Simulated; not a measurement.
# As2O3 (layers cut from the bulk crystal): G0W0 under other settings

A base run on As2O3 (layers cut from the bulk crystal), then changed inputs.

Method: G0W0 on PBE, plane waves, PAW; PAW set soft_1.

## Step 1: Starting point

The cell holds 10 atoms: 4 As and 6 O. Cell: a = 8.198 Å, b = 4.633 Å, c = 27.500 Å, α = 90.0°, β = 90.0°, γ = 90.0°. It derives from As2O3. Vacuum lies along c.

The structure was relaxed with PBE-D3(BJ). The runs that relaxed it are not among those shown. The Coulomb interaction is cut off across the vacuum.

## Step 2: The base run: 2×4×1 mesh, 332 empty bands, screening to 27 eV, PAW set soft_1 files

Now the one-shot GW correction: screening in the RPA, then the self-energy of the levels asked for. This step takes PAW set soft_1 files.

input.yaml

```yaml
crystal:
  lattice:
    - [8.1980617427, 0.0, 0.0]
    - [0.0, 4.6331604154, 0.0]
    - [0.0, 0.0, 27.5]
  atoms:
    - { symbol: As, position: [0.9488585747, 0.2116722287, 0.4605879361] }
    - { symbol: O, position: [0.1648331314, 0.1516713201, 0.4609818507] }
    - { symbol: O, position: [0.8767442571, 0.8543001916, 0.4772318973] }
    - { symbol: As, position: [0.5269212276, 0.6654446522, 0.4830646808] }
    - { symbol: O, position: [0.4713714786, 0.0441316074, 0.4865871323] }
    - { symbol: O, position: [0.3421023774, 0.5441316074, 0.5134128677] }
    - { symbol: As, position: [0.2865526284, 0.1654446522, 0.5169353192] }
    - { symbol: O, position: [0.9367295989, 0.3543001916, 0.5227681027] }
    - { symbol: O, position: [0.6486407246, 0.6516713201, 0.5390181493] }
    - { symbol: As, position: [0.8646152813, 0.7116722287, 0.5394120639] }
  periodic: [true, true, false]
kpoints:
  mp_grid: { grid: [2, 4, 1] }
hamiltonian:
  xc: pbe
  pseudopotentials: { kind: paw, paw: { folder: soft_1 } }
scf:
  occupations: { method: fixed }
gw:
  n_empty_bands: 332
  ecut_chi: 27.0
  qp_bands: [v3, c3]
  qp_kpoints: band_edges
  screening: { model: contour_deformation }
```

On the command line:

```console
> dft run input.yaml --threads 4 --pin off --max-ram 17510MiB --backend cpu --events-out ev --progress --plain --runs-dir out
```

Numbers of over 12 decimals in the logs are rounded to 6 here.

The log of the run:

```text
Engine: dft, aarch64-unknown-linux-gnu
Pseudopotentials: kind: paw
Pseudopotential: As, paw, valence charge 15, recommended cutoff 420 eV (normal), soft_1/As.paw
Pseudopotential: O, paw, valence charge 6, recommended cutoff 420 eV (normal), soft_1/O.paw
Functional definition: PBE
  parameter kappa = 0.804
  parameter beta = 0.066725
  exchange = pbe_x(kappa = kappa, mu = beta*pi^2/3)
  correlation = pbe_c(beta = beta)
Crystal: 10 atoms, lattice volume = 1044.531 Å³
Basis set: ecut = 420 eV, 20439 PW (Γ)
Bands: 58, of which v1, the nominal top of the filled ones, is band 48 counted from 1 (47 counted from 0)
Symmetry: 2 space group operations
Space group: P21 (ITA 4), of the structure as read, at distance tolerance 1.0e-4 Å
k-points: 6 of 8 (time reversal used)
Non-local potential: As, projectors of the file, l = 0: 2, l = 1: 2, l = 2: 3, l = 3: 1
Non-local potential: O, projectors of the file, l = 0: 2, l = 1: 2, l = 2: 1
PAW form: soft (Blöchl's): semilocal exchange-correlation on the pseudo side does not see the compensation charge
PAW one-centre angular grid: As, 590 points (default); XC on 64 Gauss nodes
PAW one-centre angular grid: O, 110 points (default); XC on 64 Gauss nodes
Initial density: superposition of atomic densities (neutral atoms: chi_scale 0, normalization atom)
Initial wavefunctions: pseudopotential atomic-orbital guess
Functional: x = pbe(κ = 0.804, μ = 0.219515), c = pbe(β = 0.066725)
SCF iter   1: F=—  HF=-22835.692923 eV  |F-HF|=—  |Δ(HF+E_count)|=         —  Δρ=5.79e-2  dr2=3.52e1  ethr=3.10e-3  ⟨swp⟩=6.0  Hψ=1233  notcnv=0  defer=39
preconditioner: auto → Resta (q_TF=auto, 1.833 Å⁻¹)  ε∞=1.5  [insulator: Δε(μ)=5.175 eV  Ē_g=10.799 eV  n_scr=122 (ndim 8)  ℏωp=7.6 eV  f_vac=0.803  ε∞_Penn≈1.5  vacuum switching on, ρ_ref=8.5e-3 e/Å³]
SCF iter   2: F=—  HF=-22828.616460 eV  |F-HF|=—  |Δ(HF+E_count)|=    7.08e0  Δρ=3.85e-2  dr2=9.60e0  ethr=3.10e-3  ⟨swp⟩=4.0  Hψ=773  notcnv=0  defer=44
SCF iter   3: F=—  HF=-22826.376851 eV  |F-HF|=—  |Δ(HF+E_count)|=    2.24e0  Δρ=9.13e-3  dr2=5.00e-1  ethr=3.10e-3  ⟨swp⟩=3.0  Hψ=636  notcnv=0  defer=46
SCF iter   4: F=—  HF=-22826.338763 eV  |F-HF|=—  |Δ(HF+E_count)|=   3.81e-2  Δρ=4.36e-3  dr2=1.96e-1  ethr=5.21e-4  ⟨swp⟩=3.0  Hψ=608  notcnv=0  defer=47
SCF iter   5: F=—  HF=-22826.302610 eV  |F-HF|=—  |Δ(HF+E_count)|=   3.62e-2  Δρ=1.56e-3  dr2=2.37e-2  ethr=2.04e-4  ⟨swp⟩=3.0  Hψ=532  notcnv=0  defer=48
SCF iter   6: F=—  HF=-22826.297812 eV  |F-HF|=—  |Δ(HF+E_count)|=   4.80e-3  Δρ=3.56e-4  dr2=7.36e-4  ethr=2.47e-5  ⟨swp⟩=2.3  Hψ=496  notcnv=0  defer=48
SCF iter   7: F=—  HF=-22826.298110 eV  |F-HF|=—  |Δ(HF+E_count)|=   2.98e-4  Δρ=2.95e-4  dr2=7.97e-4  ethr=7.66e-7  ⟨swp⟩=3.0  Hψ=618  notcnv=0  defer=48
[...]
SCF 1 converged in 10 iterations: F = -22826.297984 eV  dr2 = 7.57e-8
[...]
NSCF: frozen V_eff on 6 k-points
G₀W₀ screening: q 1/6
[... further progress lines ...]
SCF converged after 10 iterations
Free energy (F): -22826.297984 eV
Harris-Foulkes:  -22826.297984 eV  (|F-HF|=1.05e-8)
Internal energy: -22826.297984 eV  (E = F + TS)
E sigma→0 (E₀):  -22826.297984 eV
Fermi energy:    -6.189208 eV
--- Per-component energies (eV) ---
  E_band       = -2406.720110
  E_kinetic    = 1391.647263
  E_local      = -140120.351054  (includes V_loc(G=0)·N_el)
  E_nonlocal   = -1250.023042
  E_hartree    = 69561.319458
  E_xc         = -705.292020
  E_vxc        = -834.951703  (∫ρ·V_xc dr)
  E_paw        = -9033.892548  (= ΣΔE_a)
  E_vpaw       = -715.717103  (= ΣTr[D̂ρ^β])
  E_aug_tail   = 0.004536  (compensation charges beyond the density's cutoff)
  E_ewald      = 57330.289422
  E_smearing   = -0.000000  (= −TS)
  E_closure    = -0.000000  (closes the sum)
  Σ components = -22826.297984   (vs F -22826.297984, Δ=0.00e0)
--- Band table (eV; the first three rows and the last of 6) ---
  k-point 0: bands = [... 44 lower, -7.4166, -7.0291, -6.8967, -6.1892, -2.1111, -1.8089 (-1.8089°), -1.6237 (-1.6237°), -1.1084 (-1.1084°), ... 6 higher]
  k-point 1: bands = [... 44 lower, -7.3643, -7.2366, -6.9513, -6.4594, -1.8741, -1.8707, -1.5879, -1.2889 (-1.2889°), ... 6 higher]
  k-point 2: bands = [... 44 lower, -7.4927, -7.4927, -6.7849, -6.7849, -1.7918, -1.7918, -1.5530, -1.5530, ... 6 higher]
  k-point 5: bands = [... 44 lower, -7.3173, -7.3173, -6.7871, -6.7871, -1.9957, -1.9957, -1.6361, -1.6361, ... 6 higher]
  ° read free of the cell's end (the report's vacuum.weakly_bound_levels)
--- G₀W₀: contour deformation, 5 samples at zero and on the imaginary axis and 1 off it, 8 q-points, 332 empty bands' worth ---
  eigenvalues of the whole cell's RPA ε∞ on this k-mesh (on a slab, of 1 + 4πα/V) = 1.1102, 1.4554, 1.4664; static W/v taken at q = 0 is 0.787856
  gw.qp_kpoints: band_edges: 6 of 6 stored k-points solved, in 1 pass; an edge of the gap read off the rows below is read off those points alone
    ik  band        ε_KS         Σx   Σc(E_QP)       V_xc       Z   E_QP_lin       E_QP  E_QP is
     0    46     -7.0291   -24.6014     3.7619   -19.5633  0.7789    -8.3368    -8.3053  root
     0    47     -6.8967   -22.1519     2.7567   -18.3186  0.7971    -7.9921    -7.9732  root
     0    48     -6.1892   -22.4462     2.6474   -18.7552  0.8009    -7.2489    -7.2327  root
     0    49     -2.1111    -8.5916    -2.5337   -12.9036  0.8326    -0.2843    -0.3327  root
     0    50     -1.8089    -8.9696    -2.7373   -13.5242  0.8287     0.0609     0.0083  root
     0    51     -1.6237    -9.4903    -2.9439   -14.3980  0.8217     0.4054     0.3401  root
     1    46     -7.2366   -22.5833     3.1084   -18.2983  0.7888    -8.4384    -8.4132  root
     1    47     -6.9513   -23.1798     3.2045   -18.8080  0.7887    -8.1428    -8.1186  root
[...]
5    48     -6.7871   -22.8189     3.0427   -18.6279  0.7919    -7.9580    -7.9353  root
     5    49     -1.9957    -9.1613    -2.7101   -13.5896  0.8282    -0.2334    -0.2775  root
     5    50     -1.9957    -9.1613    -2.7101   -13.5896  0.8282    -0.2334    -0.2775  root
     5    51     -1.6361    -9.4643    -2.6561   -13.9079  0.8252     0.2039     0.1514  root
```

The job ended after 3.7 min (4 threads of Arm Neoverse V1, shared host; peak memory 7.4 GiB).

This step gave:

```
bands summed                                 : 380
plane waves in the screening matrix          : 307
q-points in the mesh                         : 8
G0W0 gap on the mesh                         : 6.810 eV
k of the valence top                         : 0, 0, 0
k of the conduction bottom                   : -0.5, 0, 0
starting gap on the mesh                     : 3.971 eV
Z at the valence top                         : 0.8009
Z at the conduction bottom                   : 0.8310
least direct G0W0 gap on the computed points : 6.856 eV
```

The gap on the mesh goes from 3.97 eV to 6.81 eV, a correction of +2.84 eV, though a band edge has moved to another state.

## Step 3: Variant: frequency model

Changes to input.yaml since step 2:

```diff
@@ -29,2 +29,2 @@
   qp_kpoints: band_edges
-  screening: { model: contour_deformation }
+  screening: { model: godby_needs }
```

The log of the run:

```text
[...]
Crystal: 10 atoms, lattice volume = 1044.531 Å³
Basis set: ecut = 420 eV, 20439 PW (Γ)
Bands: 58, of which v1, the nominal top of the filled ones, is band 48 counted from 1 (47 counted from 0)
[... 1 set-up line as in the run before ...]
[...]
k-points: 6 of 8 (time reversal used)
[...]
SCF iter   1: F=—  HF=-22835.692923 eV  |F-HF|=—  |Δ(HF+E_count)|=         —  Δρ=5.79e-2  dr2=3.52e1  ethr=3.10e-3  ⟨swp⟩=6.0  Hψ=1233  notcnv=0  defer=39
[...]
SCF iter  10: F=-22826.297984 eV  HF=-22826.297984 eV  |F-HF|=1.05e-8  |Δ(HF+E_count)|=   2.27e-7  Δρ=2.97e-6  dr2=7.57e-8  ethr=1.04e-10  ⟨swp⟩=16.0  Hψ=2011  notcnv=0
SCF 1 converged in 10 iterations: F = -22826.297984 eV  dr2 = 7.57e-8
[...]
NSCF: frozen V_eff on 6 k-points
G₀W₀ screening: q 1/6
[... further progress lines ...]
SCF converged after 10 iterations
Free energy (F): -22826.297984 eV
[...]
Internal energy: -22826.297984 eV  (E = F + TS)
E sigma→0 (E₀):  -22826.297984 eV
Fermi energy:    -6.189208 eV
[...]
--- Band table (eV; the first three rows and the last of 6) ---
  k-point 0: bands = [... 44 lower, -7.4166, -7.0291, -6.8967, -6.1892, -2.1111, -1.8089 (-1.8089°), -1.6237 (-1.6237°), -1.1084 (-1.1084°), ... 6 higher]
  k-point 1: bands = [... 44 lower, -7.3643, -7.2366, -6.9513, -6.4594, -1.8741, -1.8707, -1.5879, -1.2889 (-1.2889°), ... 6 higher]
  k-point 2: bands = [... 44 lower, -7.4927, -7.4927, -6.7849, -6.7849, -1.7918, -1.7918, -1.5530, -1.5530, ... 6 higher]
  k-point 5: bands = [... 44 lower, -7.3173, -7.3173, -6.7871, -6.7871, -1.9957, -1.9957, -1.6361, -1.6361, ... 6 higher]
  ° read free of the cell's end (the report's vacuum.weakly_bound_levels)
--- G₀W₀: ω_p = 33.1963 eV, 8 q-points, 332 empty bands' worth ---
[...]
GN-PPA: 102952/887277 pairs with Re ω̃² < 0 across q-mesh
[...]
0    46     -7.0291   -24.6014     3.6994   -19.5633  0.8107    -8.3835    -8.3678  root
     0    47     -6.8967   -22.1519     2.7047   -18.3186  0.8253    -8.0346    -8.0253  root
     0    48     -6.1892   -22.4462     2.6076   -18.7552  0.8270    -7.2806    -7.2726  root
     0    49     -2.1111    -8.5916    -2.4715   -12.9036  0.8568    -0.2488    -0.2705  root
     0    50     -1.8089    -8.9696    -2.6757   -13.5242  0.8532     0.0933     0.0700  root
     0    51     -1.6237    -9.4903    -2.8592   -14.3980  0.8470     0.4530     0.4248  root
     1    46     -7.2366   -22.5833     3.0422   -18.2983  0.8197    -8.4917    -8.4794  root
     1    47     -6.9513   -23.1798     3.1475   -18.8080  0.8188    -8.1875    -8.1757  root
[...]
5    48     -6.7871   -22.8189     2.9870   -18.6279  0.8214    -8.0021    -7.9911  root
     5    49     -1.9957    -9.1613    -2.6646   -13.5896  0.8510    -0.2119    -0.2320  root
     5    50     -1.9957    -9.1613    -2.6646   -13.5896  0.8510    -0.2119    -0.2320  root
     5    51     -1.6361    -9.4643    -2.5858   -13.9079  0.8507     0.2451     0.2217  root
```

Wall time 3.9 min (4 threads); peak memory 7.5 GiB; 15 min of CPU time.

The G0W0 gap on the mesh is 6.897 eV.

Against the base:

```
        setting                 base       variant
frequency model  contour deformation  plasmon pole
```

```
                                    quantity  variant   base
                    starting gap on the mesh    3.971  3.971
                        G0W0 gap on the mesh    6.897  6.810
least direct G0W0 gap on the computed points    6.944  6.856
                        Z at the valence top    0.827  0.801
                  Z at the conduction bottom    0.853  0.831
```

## Step 4: Summary of results

```yaml
base: 6.81 eV, 3.7 min
frequency_model: 6.90 eV, 3.9 min
```

Frequency model: the gap moves by +0.09 eV. All runs here use a coarse mesh and modest cutoffs; they test settings and are not final values. Mesh or cutoff lie under what a gap needs, so these runs test behaviour and cost; their gaps are not to be quoted. The mesh in the plane is coarse for a sheet; gap and any exciton binding can still move on denser ones. The many-body steps are scalar-relativistic: spin-orbit coupling is not in them.

[Paths, hosts, dates, memory and timing lines, banners, echoed tables and standing remarks are left out of the program output.]

[Logs are printed without paths, hosts, clocks, repeated set-up lines and the standing remarks that a program may print on its own settings, such as how far it seeks lower states.]

[Runs of the session that timed out or met a known fault of the program may be left out.]

[Cells called generated may have been cut or substituted from an entry of the Crystallography Open Database or the Materials Project.]

[Hosts, paths, dates, database ids (printed as entryN), source tags and the programs' standing remarks are cut or masked in the printed files.]
